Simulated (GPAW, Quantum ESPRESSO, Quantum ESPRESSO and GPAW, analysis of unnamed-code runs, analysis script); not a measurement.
# Sb_N in AlN (P6_3mc): one cell, two programs (Quantum ESPRESSO and GPAW)

Aim: the levels of Sb_N in AlN (P6_3mc) from two independent programs, on the same model: a cell of 72 host atoms with 1 N taken out and 1 Sb put in. One script applies the same correction to both.

Calculated with Quantum ESPRESSO and GPAW; two programs on one cell.

### Step 1. The structure

The cell holds 72 atoms: 36 Al, 35 N and 1 Sb. Its edges and angles: a = 9.345 Å, b = 9.345 Å, c = 9.978 Å, α = 90.0°, β = 90.0°, γ = 120.0°. It derives from AlN (space group P6_3mc). Nearest the centre at fractional (0.556, 0.444, 0.440): Sb35 at 0.00 Å, Al58 at 1.89 Å, Al26 at 1.89 Å, Al34 at 1.89 Å, Al33 at 1.90 Å, N60 at 3.08 Å, N64 at 3.08 Å, N28 at 3.08 Å.

As a file:

```
CELL_PARAMETERS angstrom
9.34497 0.00000 0.00000
-4.67248 8.09298 0.00000
0.00000 0.00000 9.97783
ATOMIC_POSITIONS crystal
Al 0.22222 0.11111 0.24956
Al 0.11111 0.22222 0.49956
N 0.22222 0.11111 0.44044
N 0.11111 0.22222 0.19044
Al 0.22222 0.11111 0.74956
Al 0.11111 0.22222 0.99956
N 0.22222 0.11111 0.94044
N 0.11111 0.22222 0.69044
Al 0.22222 0.44444 0.24956
Al 0.11111 0.55556 0.49956
N 0.22222 0.44444 0.44044
N 0.11111 0.55556 0.19044
Al 0.22222 0.44444 0.74956
Al 0.11111 0.55556 0.99956
N 0.22222 0.44444 0.94044
N 0.11111 0.55556 0.69044
Al 0.22222 0.77778 0.24956
Al 0.11111 0.88889 0.49956
N 0.22222 0.77778 0.44044
N 0.11111 0.88889 0.19044
Al 0.22222 0.77778 0.74956
Al 0.11111 0.88889 0.99956
N 0.22222 0.77778 0.94044
N 0.11111 0.88889 0.69044
Al 0.55556 0.11111 0.24956
Al 0.44444 0.22222 0.49956
N 0.55556 0.11111 0.44044
N 0.44444 0.22222 0.19044
Al 0.55556 0.11111 0.74956
Al 0.44444 0.22222 0.99956
N 0.55556 0.11111 0.94044
N 0.44444 0.22222 0.69044
Al 0.55556 0.44444 0.24956
Al 0.44444 0.55556 0.49956
Sb 0.55556 0.44444 0.44044
N 0.44444 0.55556 0.19044
Al 0.55556 0.44444 0.74956
Al 0.44444 0.55556 0.99956
N 0.55556 0.44444 0.94044
N 0.44444 0.55556 0.69044
Al 0.55556 0.77778 0.24956
Al 0.44444 0.88889 0.49956
N 0.55556 0.77778 0.44044
N 0.44444 0.88889 0.19044
Al 0.55556 0.77778 0.74956
Al 0.44444 0.88889 0.99956
N 0.55556 0.77778 0.94044
N 0.44444 0.88889 0.69044
Al 0.88889 0.11111 0.24956
Al 0.77778 0.22222 0.49956
N 0.88889 0.11111 0.44044
N 0.77778 0.22222 0.19044
Al 0.88889 0.11111 0.74956
Al 0.77778 0.22222 0.99956
N 0.88889 0.11111 0.94044
N 0.77778 0.22222 0.69044
Al 0.88889 0.44444 0.24956
Al 0.77778 0.55556 0.49956
N 0.88889 0.44444 0.44044
N 0.77778 0.55556 0.19044
Al 0.88889 0.44444 0.74956
Al 0.77778 0.55556 0.99956
N 0.88889 0.44444 0.94044
N 0.77778 0.55556 0.69044
Al 0.88889 0.77778 0.24956
Al 0.77778 0.88889 0.49956
N 0.88889 0.77778 0.44044
N 0.77778 0.88889 0.19044
Al 0.88889 0.77778 0.74956
Al 0.77778 0.88889 0.99956
N 0.88889 0.77778 0.94044
N 0.77778 0.88889 0.69044
```

Known beforehand: the electronic dielectric constant, (4.51, 4.51, 4.73) along x, y and z, and the static one, (8.19, 8.19, 9.69) along x, y and z, from a response run on this crystal (DFPT, PBEsol, ph.x of Quantum ESPRESSO) at that run's own cell.

The cell's shortest repeat is 9.3 Å.

### Step 2. Quantum ESPRESSO: the charge states

Each charge needs its own total energy at its own relaxed structure. The first state starts from small random displacements of the atoms near the defect, and the others from the structure of a charge already relaxed. A uniform background keeps charged cells neutral.

Method: Quantum ESPRESSO plane-wave DFT, PBEsol, GBRV 1.5 PBEsol potentials. One state in full; the table below says how the others differ.

Contents of pw.in:

```
&CONTROL
  calculation = 'relax'
  prefix = 'pwscf'
  outdir = './tmp'
  pseudo_dir = './pseudo'
  tprnfor = .true.
  disk_io = 'low'
  nstep = 70
  forc_conv_thr = 0.00097
  etot_conv_thr = 0.0001
/
&SYSTEM
  ibrav = 0
  nat = 72
  ntyp = 3
  ecutwfc = 40
  ecutrho = 324
  nbnd = 154
  occupations = 'fixed'
  nspin = 2
  starting_magnetization(1) = 0.1667
  starting_magnetization(2) = 0.1
  starting_magnetization(3) = 0.0333
  tot_magnetization = 1
  tot_charge = -1
  nosym = .true.
/
&ELECTRONS
  conv_thr = 7d-08
  electron_maxstep = 100
  mixing_beta = 0.3
/
&IONS
  ion_dynamics = 'bfgs'
/
ATOMIC_SPECIES
Al    26.9815 al_pbesol_v1.uspp.F.UPF
N     14.0070 n_pbesol_v1.2.uspp.F.UPF
Sb   121.7600 sb_pbesol_v1.4.uspp.F.UPF
CELL_PARAMETERS angstrom
   9.3449669907   -0.0000000009    0.0000000000
  -4.6724836458    8.0929788935    0.0000000000
   0.0000000000    0.0000000000    9.9778323650
ATOMIC_POSITIONS crystal
Al     0.2249201602    0.1123968249    0.2495759733
Al     0.1116816562    0.2229227035    0.4991879274
N      0.2146047160    0.1037404454    0.4409474594
[... 7 atom lines left out ...]
N      0.2144931891    0.4457152740    0.4410616659
[... 14 atom lines left out ...]
Al     0.4223734796    0.1795455870    0.5181737009
N      0.5537426078    0.1034023196    0.4411172276
[... 5 atom lines left out ...]
Al     0.5553097290    0.4444354895    0.1823455386
Al     0.4226701117    0.5770543133    0.5180404120
Sb     0.5549639092    0.4445735668    0.4234842888
[... 1 atom line left out ...]
Al     0.5551256519    0.4445640044    0.7432528122
[... 5 atom lines left out ...]
N      0.5539609135    0.7851568374    0.4410039496
[... 14 atom lines left out ...]
Al     0.8200481336    0.5772266968    0.5180641823
N      0.8962149677    0.4459046910    0.4410493593
[... 7 atom lines left out ...]
N      0.8958972657    0.7850259077    0.4409171789
[... 4 atom lines left out ...]
N      0.7777145161    0.8893433285    0.6900731472
K_POINTS crystal
1
0.25 0.25 0.25 1.0
```

Contents of pp_potential.in:

```
&INPUTPP
  prefix = 'pwscf'
  outdir = './tmp'
  filplot = 'potential.dat'
  plot_num = 11
/
&PLOT
  nfile = 1
  filepp(1) = 'potential.dat'
  iflag = 3
  output_format = 6
  fileout = 'potential.cube'
/
```

Launch:

```
$ OMP_NUM_THREADS=1 mpirun -n 4 pw.x -in pw.in > pw.out
$ OMP_NUM_THREADS=1 mpirun -n 4 pp.x -in pp_potential.in > pp_potential.out
```

What it wrote:

```text
[shortened: banners, details of potentials and solvers, and blank lines are left out]
     Message from routine setup:
     the system is metallic, specify occupations
     one sub-group per band group will be used
     scalapack distributed-memory algorithm (size of sub-group:  2*  2 procs)
     bravais-lattice index     =            0
     lattice parameter (alat)  =      17.6594  a.u.
     unit-cell volume          =    5092.3587 (a.u.)^3
     number of atoms/cell      =           72
     number of atomic types    =            3
     number of electrons       =       299.00 (up: 150.00, down: 149.00)
     number of Kohn-Sham states=          154
     kinetic-energy cutoff     =      40.0000  Ry
     charge density cutoff     =     324.0000  Ry
     scf convergence threshold =      7.0E-08
     mixing beta               =       0.3000
     number of iterations used =            8  plain     mixing
     energy convergence thresh.=      1.0E-04
[...]
k = 0.2500 0.4330 0.2341 ( 21770 PWs)   bands (ev):
   -17.6857 -17.6815 -17.6668 -17.6227 -17.6123  -7.6619  -7.3522  -7.3150
[...]
highest occupied, lowest unoccupied level (ev):    11.1356   12.0620
!    total energy              =   -1134.04308949 Ry
     estimated scf accuracy    <          1.9E-10 Ry
[...]
total magnetization       =     1.00 Bohr mag/cell
     absolute magnetization    =     1.05 Bohr mag/cell
     convergence has been achieved in   8 iterations
     Forces acting on atoms (cartesian axes, Ry/au):
     atom    1 type  1   force =    -0.00007553    0.00007301   -0.00030341
[...]
Total force =     0.003609     Total SCF correction =     0.000037
[...]
bfgs converged in  23 scf cycles and  21 bfgs steps
[...]
End of BFGS Geometry Optimization
     Final energy             =   -1134.0430894886 Ry
[...]
ATOMIC_POSITIONS (crystal)
Al               0.2229359107        0.1101449860        0.2519227719
[...]
JOB DONE.
```

Elapsed: 39 min, on 4 MPI ranks of Arm Neoverse V2, shared host; peak memory 2.4 GiB.

The runs, on 4 MPI ranks of Arm Neoverse V2, shared host:

| charge | moment held (μB) | k-points | occupations | outcome | force calls | largest force component (eV/Å) | time |
| --- | --- | --- | --- | --- | --- | --- | --- |
| 0 | no spin | one point at (¼, ¼, ¼) | fixed | converged | 18 | 0.021 | 14 min |
| −1 | 1 | one point at (¼, ¼, ¼) | fixed | converged | 23 | 0.019 | 39 min |
| +1 | 1 | one point at (¼, ¼, ¼) | fixed | converged | 15 | 0.023 | 26 min |

### Step 3. GPAW: the charge states

Each charge needs its own total energy at its own relaxed structure. GPAW starts from the structures that Quantum ESPRESSO relaxed in the same cell. A uniform background keeps charged cells neutral.

Method: GPAW plane-wave PAW DFT, PBEsol. One state in full; the table below says how the others differ.

Contents of run.py:

```python
import numpy as np
from ase.io import read, write
from ase.parallel import parprint, world
from gpaw import GPAW, PW
from gpaw import setup_paths
from ase.optimize import BFGS

setup_paths.insert(0, '.')
atoms = read('POSCAR')
magmoms = np.zeros(len(atoms))
magmoms[[34, 25, 57, 33, 32]] = 1 / 5
atoms.set_initial_magnetic_moments(magmoms)
calc = GPAW(mode=PW(550),
            xc='PBEsol',
            kpts=[[0.25, 0.25, 0.25]],
            charge=-1,
            occupations={'name': 'fermi-dirac', 'width': 0.001, 'fixmagmom': True},
            nbands=158,
            convergence={'density': 1e-05, 'forces': 0.001},
            maxiter=150,
            symmetry='off',
            txt='gpaw.txt')
atoms.calc = calc
opt = BFGS(atoms, trajectory='relax.traj', logfile='-')
done = opt.run(fmax=0.025, steps=80)
parprint('Converged:', done)
energy = atoms.get_potential_energy()
forces = atoms.get_forces()
parprint(f'Energy: {energy:.6f} eV, largest force {np.linalg.norm(forces, axis=1).max():.4f} eV/A')
calc.write('gs.gpw')
write('final.xyz', atoms)
parprint('Moments:', atoms.get_magnetic_moments().round(3))
for s in range(calc.get_number_of_spins()):
    parprint('Levels (eV), spin', s, calc.get_eigenvalues(kpt=0, spin=s)[-16:].round(3))
field = calc.get_electrostatic_potential()
if world.rank == 0:
    np.save('potential.npy', field)
field = calc.get_pseudo_density()
if world.rank == 0:
    np.save('density.npy', field)
field = calc.get_pseudo_density(spin=0) - calc.get_pseudo_density(spin=1)
if world.rank == 0:
    np.save('spin.npy', field)
```

Contents of POSCAR:

```
Al N  Al N  Al N  Al N  Al N  Al N  Al N  Al N  Al Sb N  Al N  Al N  Al N  Al N  Al N  Al N  Al N  Al N  Al N 
 1.0000000000000000
     9.3449669903622752   -0.0000000007526565    0.0000000000000000
    -4.6724836453524281    8.0929788937138198    0.0000000000000000
    -0.0000000000000000   -0.0000000000000000    9.9778323648025804
 Al  N   Al  N   Al  N   Al  N   Al  N   Al  N   Al  N   Al  N   Al  Sb  N   Al  N   Al  N   Al  N   Al  N   Al  N   Al  N   Al  N   Al  N   Al  N  
   2   2   2   2   2   2   2   2   2   2   2   2   2   2   2   2   2   1   1   2   2   2   2   2   2   2   2   2   2   2   2   2   2   2   2   2   2
Direct
  0.2229359106714569  0.1101449859883660  0.2519227718778603
  0.1110756133210926  0.2226206786221599  0.4989514333709931
  0.2104625570328197  0.0985197264140071  0.4425382508161291
[... 7 atom lines left out ...]
  0.2111780503745053  0.4469054339393357  0.4425794826167855
[... 14 atom lines left out ...]
  0.4191818832056227  0.1779914931891143  0.5164181659114648
  0.5534973896922402  0.1034876176895461  0.4408679927968512
[... 5 atom lines left out ...]
  0.5552785317731416  0.4444063406336364  0.1918237842532382
  0.4200579630751449  0.5752431913250239  0.5162613899835922
  0.5668555749407200  0.4502222347447788  0.4332619472896927
[... 1 atom line left out ...]
  0.5537867808757113  0.4438013397020933  0.7427922787698313
[... 5 atom lines left out ...]
  0.5540926520164676  0.7847163080457799  0.4404428566642456
[... 14 atom lines left out ...]
  0.8417916348913955  0.5878866960673061  0.5219104157263359
  0.8934400414240731  0.4380703102830594  0.4339246219090743
[... 7 atom lines left out ...]
  0.8931451782884090  0.7896392924576778  0.4343143726689441
[... 4 atom lines left out ...]
  0.7778253720637370  0.8893308346079305  0.6898362108735326
```

Launch:

```
$ gpaw-setup -f PBEsol Al N Sb
$ OMP_NUM_THREADS=1 mpirun -n 4 gpaw python run.py > stdout
```

What it wrote:

```text
[shortened: banners, details of potentials and solvers, and blank lines are left out]
Input parameters:
  mode=PW(ecut=550.0),
  charge=-1,
  convergence={'density': 1e-05, 'forces': 0.001},
  kpts=KPoints(kpts=array([[0.25, 0.25, 0.25]])),
  maxiter=150,
  nbands=158,
  occupations=Occupations(name='fermi-dirac', width=0.001, fixmagmom=True),
  symmetry=Symmetry(point_group=False, time_reversal=False),
  xc=XC(name='PBEsol')
              AAl     AAlb    AAl
Atoms  # Å, Bohr magnetons
|    | symbol |         x |        y |         z |    initial magnetic moments |
|  0 |     Al |  1.568678 | 0.891401 |  2.513643 | ( 0.0000,  0.0000,  0.0000) |
[...]
Unit cell  # Å
| periodic |         x |         y |        z |  lengths |     angles |
|      yes |  9.344967 | -0.000000 | 0.000000 | 9.344967 |  90.000000 |
|      yes | -4.672484 |  8.092979 | 0.000000 | 9.344967 |  90.000000 |
[...]
|  0.00081 |  0.01011 | -0.00794 |  # Al   0
[...]
SCF iterations
|iter     | |      energy | eigst |  dens |force |  magmom |
[...]
Converged in 8 steps
[...]
Energy contributions relative to reference atoms: (reference = -465108.334769)
Energy contributions:
  Kinetic:         679.593334
  Coulomb:        -545.221480
  Zero:             -1.601938
  External:          0.000000
  Xc:             -661.437885
  Entropy:          -0.000000
[...]
Free energy:    -528.667970
  Extrapolated:   -528.667970
[...]
Total magnetic moment: (0.000000, 0.000000, 1.000003)
Local magnetic moments
|        x |        y |         z |
| 0.000000 | 0.000000 |  0.000332 |  # Al   0
[...]
Fermi levels: 10.361, 8.902
[...]
| band index |      eig [eV] | occ [0-1] |      eig [eV] | occ [0-1] |
|          0 |       -18.748 |     1.000 |       -18.748 |     1.000 |
[...]
Gap: 0.928 eV
[...]
Forces  # eV/Ang
|        x |        y |        z |
| -0.00208 | -0.00818 | -0.00308 |  # Al   0
[key lines of the parts left out:]
dipole moment: (0.253128, -6.686694, -27.480204)  # |e|*Ang
```

The runs, on 4 MPI ranks of Arm Neoverse V2, shared host:

| charge | moment held (μB) | k-points | occupations | outcome | force calls | largest force component (eV/Å) |
| --- | --- | --- | --- | --- | --- | --- |
| 0 | no spin | one point at (¼, ¼, ¼) | 0.001 eV wide | converged | 3 | 0.024 |
| −1 | 1 | one point at (¼, ¼, ¼) | 0.001 eV wide | converged | 3 | 0.023 |
| +1 | 1 | one point at (¼, ¼, ¼) | 0.001 eV wide | converged | 3 | 0.020 |

### Step 4. Corrections

A charged cell interacts with its periodic copies and the background. The energy of a point charge, screened by the host's static dielectric constant, removes the leading part. The potential at far atoms (Gaussian weight of 0.7 Å), less the host's and less the model's, gives a shift, which enters times the charge. Each program has its own host run, band edges and elemental references.

Quantum ESPRESSO, by state, in eV:

| charge | moment (μB) | energy over the host, electrons at the valence top | point-charge term | shift at far sites | its spread | correction |
| --- | --- | --- | --- | --- | --- | --- |
| 0 | 0 | -2229.20 | 0.000 | 0.242 | 0.111 | 0.000 |
| −1 | 1 | -2224.58 | 0.261 | 0.297 | 0.117 | -0.036 |
| +1 | 1 | -2231.04 | 0.261 | 0.198 | 0.129 | 0.459 |

GPAW, by state, in eV:

| charge | moment (μB) | energy over the host, electrons at the valence top | point-charge term | shift at far sites | its spread | correction |
| --- | --- | --- | --- | --- | --- | --- |
| 0 | 0 | 12.516 | 0.000 | 0.117 | 0.116 | 0.000 |
| −1 | 1 | 17.008 | 0.261 | 0.174 | 0.121 | 0.087 |
| +1 | 1 | 10.809 | 0.261 | 0.072 | 0.132 | 0.333 |

### Step 5. Side by side

Gap and levels in eV, each from its own valence top; in brackets without the correction:

| program | gap | (+1/0) | (0/−1) |
| --- | --- | --- | --- |
| Quantum ESPRESSO | 4.075 | 1.373 (1.832) | 4.586 (4.623) |
| GPAW | 4.046 | 1.374 (1.707) | 4.579 (4.491) |

Formation energies in eV, Fermi level at the valence top, the exchanged atoms taken from or given to their elements:

| charge | Quantum ESPRESSO | GPAW | difference |
| --- | --- | --- | --- |
| +1 | 7.743 | 7.633 | -0.110 |
| 0 | 9.115 | 9.007 | -0.108 |
| −1 | 13.701 | 13.586 | -0.115 |

### Step 6. Results

```json
{
 "difference in the gap": "0.029 eV",
 "largest difference in a level": "0.007 eV",
 "largest difference in a formation energy": "0.115 eV"
}
```

The corrected levels differ by at most 0.007 eV, at (0/−1), the gaps by 0.029 eV and the formation energies by 0.115 eV. Quantum ESPRESSO gives (+1/0) at 1.37 eV above the valence top, in a gap of 4.08 eV (charges −1 to +1 were run). GPAW gives (+1/0) at 1.37 eV above the valence top, in a gap of 4.05 eV (charges −1 to +1 were run). From the first structures the second relaxations gained at most 0.002 eV. Uncorrected, the levels differ by up to 0.13 eV, since the programs set the zero of the potential differently; the shift at far sites takes that out. The remarks that follow take the numbers of Quantum ESPRESSO. Of the steps between neighbouring charges, (0/−1) (4.59 eV) lies outside the gap. Where such a step puts a carrier into a host band, it costs more at these k-points than at the band edge (no band-filling term is applied), and its value means little; where the carrier stays bound, the too small gap or a large relaxation puts the step outside. At this k-point the host supercell misses the unit cell's energy on a dense mesh by 0.016 eV an atom, so the levels may move on a mesh. At charge +1, the highest that was run, a filled one-electron level stands about 1.3 eV above the valence top, so further levels may lie in the gap at charges that weren't run. The potential shift scatters over the far sites; times the charge that is up to 0.13 eV, a measure of how far the corrections hold. The foreign element is taken from its own standard phase; compounds that it forms with the host's elements would lower its chemical potential, for oxides and fluorides by several eV, and raise these energies as much. The elemental reference is the N2 molecule, taken at 0 K, with no correction of the binding and no zero-point energy. Core time for the states listed: 5.2 h with Quantum ESPRESSO, the first from displaced ideal sites and the others chained to it, on shared hosts. Agreement tests the programs, not the model: both share the functional, the cell, the sampling and the correction. What this leaves open: one k-point off the zone centre stands for the whole zone; PBEsol makes the gap too small and tends to spread out bound carriers; spin–orbit coupling, which can matter with heavy atoms, is left out.

[Logs are printed without paths, hosts, clocks, repeated set-up lines and the standing remarks that a program may print on its own settings, such as how far it seeks lower states.]

[Hosts, paths, dates, database ids (printed as entryN), source tags and the programs' standing remarks are cut or masked in the printed files.]

[Where a table of states has a column of steps, it counts the stored structures, which are thinned; the runs took as many ionic steps or more.]

[For some hosts the program warned that the k-mesh of the response run may be too coarse for force constants and the static dielectric constant; such warnings are not shown here.]

[This study's Quantum ESPRESSO runs used version 7.5.]
